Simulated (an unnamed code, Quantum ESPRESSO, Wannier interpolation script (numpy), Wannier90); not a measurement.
# NaBi: spin Hall conductivity from Wannier functions

How well does NaBi turn a charge current into a spin current?

Main program and level: unnamed code; PBE, plane waves, spinors with spin–orbit coupling; Wannier interpolation.

Report form: the programs' logs are mostly left out.

### 1. Starting point

It takes space group P4/mmm (No. 123, tetragonal). The conventional cell has a = 3.405 Å, b = 3.405 Å, c = 4.867 Å, α = 90.00°, β = 90.00°, γ = 90.00°. Nearest to Na lie 4 Na at 3.41 Å and 8 Bi at 3.42 Å. Nearest to Bi lie 4 Bi at 3.41 Å and 8 Na at 3.42 Å. Farther neighbours are not listed.

As a file:

```cif
data_structure
_symmetry_space_group_name_H-M 'P 1'
_symmetry_Int_Tables_number 1
_cell_length_a 3.4052
_cell_length_b 3.4052
_cell_length_c 4.8671
_cell_angle_alpha 90.000
_cell_angle_beta 90.000
_cell_angle_gamma 90.000
_cell_volume 56.44
loop_
_atom_site_label
_atom_site_type_symbol
_atom_site_fract_x
_atom_site_fract_y
_atom_site_fract_z
_atom_site_occupancy
Na1 Na 0.50000 0.50000 0.50000 1
Bi2 Bi 0.00000 0.00000 0.00000 1
```

The cell is taken from the Materials Project. The cell comes from a database of computed structures and need not be a phase that has been made.

### 2. SCF on spinors

Without spin–orbit coupling the spin Hall conductivity of a non-magnetic crystal vanishes, so the run uses two-component states. It also sets the energy scale for the windows of the Wannier step. A path through the zone is solved too, as a test for the model.

input.yaml

```yaml
crystal:
  lattice:
    - [3.40520362, 0.0, 0.0]
    - [0.0, 3.40520362, 0.0]
    - [0.0, 0.0, 4.86713862]
  atoms:
    - { symbol: Na, position: [0.5, 0.5, 0.5] }
    - { symbol: Bi, position: [0.0, 0.0, 0.0] }
kpoints:
  mp_grid: { grid: [6, 6, 5] }
  band_path:
    path:
      - [0.0, 0.0, 0.0]
      - [0.0, 0.5, 0.0]
      - [0.5, 0.5, 0.0]
      - [0.0, 0.0, 0.0]
      - [0.0, 0.0, 0.5]
      - [0.0, 0.5, 0.5]
    npoints: 15
scf:
  occupations: { method: fermi_dirac, width: 0.05 }
  n_extra_bands: 12
  max_iter: 120
  mixing: { preconditioner: kerker }
hamiltonian:
  xc: pbe
magnetization:
  noncollinear: true
  spin_orbit: true
output:
  write_bands: true
  eigenvalues: true
checkpoint:
  write: ck
accuracy: high
```

Launch:

```bash
dft run input.yaml --threads 2 --pin off --max-ram 6144MiB --backend cpu --events-out ev --progress --plain --runs-dir out
```

Run time: 10 s. Hardware: 2 threads of Arm Neoverse V2, shared host; peak memory 0.51 GiB.

Read from the output:

* Fermi energy: 7.804 eV

The run, held to time reversal, converged; its Fermi energy lies at 7.80 eV on this program's zero.

### 3. The Wannier set

Hall sums need up to millions of k-points, far too many to solve directly. Wannier functions carry the Hamiltonian from a coarse mesh to any point. States in the frozen window are kept exactly on the mesh, and the wide outer window gives the s and p orbitals states to project on.

Trial orbitals: Na 3s, Na 3p, Bi 6s and Bi 6p (16 spinor functions). The windows are counted from the Fermi energy of the run before: outer to 26.8 eV above it, frozen to 3.0 eV.

input.yaml, the sections that differ from step 2:

```yaml
kpoints:
  mp_grid: { grid: [6, 6, 5] }
checkpoint:
  read: ck
output:
  wannier:
    kmesh: [4, 4, 3]
    projections:
      - { species: Na, l: s, shell: 3 }
      - { species: Na, l: p, shell: 3 }
      - { species: Bi, l: s, shell: 6 }
      - { species: Bi, l: p, shell: 6 }
    seedname: w
    disentanglement: { window: [-4.13, 34.65], frozen_window: [-4.13, 10.8] }
# crystal, scf, hamiltonian, magnetization, accuracy: as in step 2
```

Run time: 29 s. Hardware: 2 threads; peak memory 0.63 GiB.

The run warns that some states missed the solver's threshold; the test on the path below shows whether that reached the model.

The run wrote the overlaps, projections and energies for the next step.

### 4. Berry-phase sums

The spin Berry curvature peaks sharply where spin–orbit coupling splits states near the Fermi energy, so the sum is repeated on finer meshes, and a temperature smooths the occupation step.

A script picks the subspace from the projections, lowers the spread by a short descent, and takes spin and orbital operators from the orthonormalised projections. Pairs of states closer than 0.02 eV are damped in the spin and orbital sums (the key broadening serves the optics alone). Meshes are rounded to multiples of the Wannier mesh, and the results are averaged over the point group, which imposes its zeros and equalities. The tops of the windows are set anew from the energies on the Wannier mesh. The key l_leaves_out drops the listed p shells from the orbital operator. 

berry.in

```
seed = w
model = projections
fermi_energy = 7.80389
temperature = 100
threads = 2
electrons = 6
meshes = 28 28 21  60 60 45  92 92 69
reduce_mesh = true
outer_window = -4.13 34.64
frozen_window = -4.13 10.80
subspace_iterations = 15
spread_steps = 150
start = atomic
l_leaves_out = 2  # p shells of the metals
broadening = 0.1
bands_file = bands.tsv
path = 0 0 0  0 0.5 0  0.5 0.5 0  0 0 0  0 0 0.5  0 0.5 0.5
check_window = 1.5
```

Launch:

```bash
python berry.py berry.in
```

Run time: 16 s. Hardware: 2 threads; peak memory 0.2 GiB; 31 s of CPU time.

The model misses the run's bands near the Fermi energy by more than 50 meV r.m.s. or 400 meV, so its sums are not taken as properties.

Numbers from this step:

- least singular value of the projections: 0.07048
- miss along the path near the Fermi energy, r.m.s.: 0.1339 eV
- miss along the path near the Fermi energy, largest: 0.5152 eV

### 5. A variant

One choice of the model is changed to see whether the results hang on it: another start of the spread descent.

Changes to berry.in since step 4:

```diff
@@ -6,3 +6,3 @@
 electrons = 6
-meshes = 28 28 21  60 60 45  92 92 69
+meshes = 28 28 21  60 60 45
 reduce_mesh = true
@@ -12,5 +12,5 @@
 spread_steps = 150
-start = atomic
 l_leaves_out = 2  # p shells of the metals
 broadening = 0.1
+start = sp3
 bands_file = bands.tsv
```

Launch:

```bash
python berry.py berry.in
```

Wall time 8.1 s (2 threads); peak memory 0.2 GiB.

Numbers from this step:

```
gauge-invariant spread                             : 24.02 Å²
miss along the path near the Fermi energy, r.m.s.  : 0.1055 eV
miss along the path near the Fermi energy, largest : 0.3995 eV
total spread                                       : 31.66 Å²
```

The miss along the path goes from 134 to 106 meV r.m.s. That is beyond the limits, so its sums don't count.

### 6. A variant

One choice of the model is changed to see whether the results hang on it: a long subspace iteration.

Changes to berry.in since step 5:

```diff
@@ -10,7 +10,7 @@
 frozen_window = -4.13 10.80
-subspace_iterations = 15
 spread_steps = 150
+start = atomic
 l_leaves_out = 2  # p shells of the metals
 broadening = 0.1
-start = sp3
+subspace_iterations = 120
 bands_file = bands.tsv
```

Launch:

```bash
python berry.py berry.in
```

Elapsed: 8.7 s, on 2 threads; peak memory 0.2 GiB.

This step gave:

* gauge-invariant spread: 24.00 Å²
* miss along the path near the Fermi energy, r.m.s.: 0.1325 eV
* miss along the path near the Fermi energy, largest: 0.5060 eV
* total spread: 37.58 Å²

The miss along the path goes from 134 to 132 meV r.m.s. That is beyond the limits, so its sums don't count.

### 7. Summary of results

| Item | Value |
| --- | --- |
| Hall conductivities | none obtained |

In words: No Hall value is taken from this chain: the model missed its limits, as told above.

[Logs and program files are shortened in this print: banners, set-up blocks, solver, clock and traceback lines can be left out without a mark of their own.]

[Logs are printed without paths, hosts, clocks, repeated set-up lines and the standing remarks that a program may print on its own settings, such as how far it seeks lower states.]

[Hosts, paths, dates, database ids (printed as entryN), source tags and the programs' standing remarks are cut or masked in the printed files.]

[Where a cell is said to come from a database of computed structures, the database is the Materials Project.]

[Lattice constants of own cells that a recipe calls measured were typed without a cited source.]

[This study's Quantum ESPRESSO runs used version 7.5.]
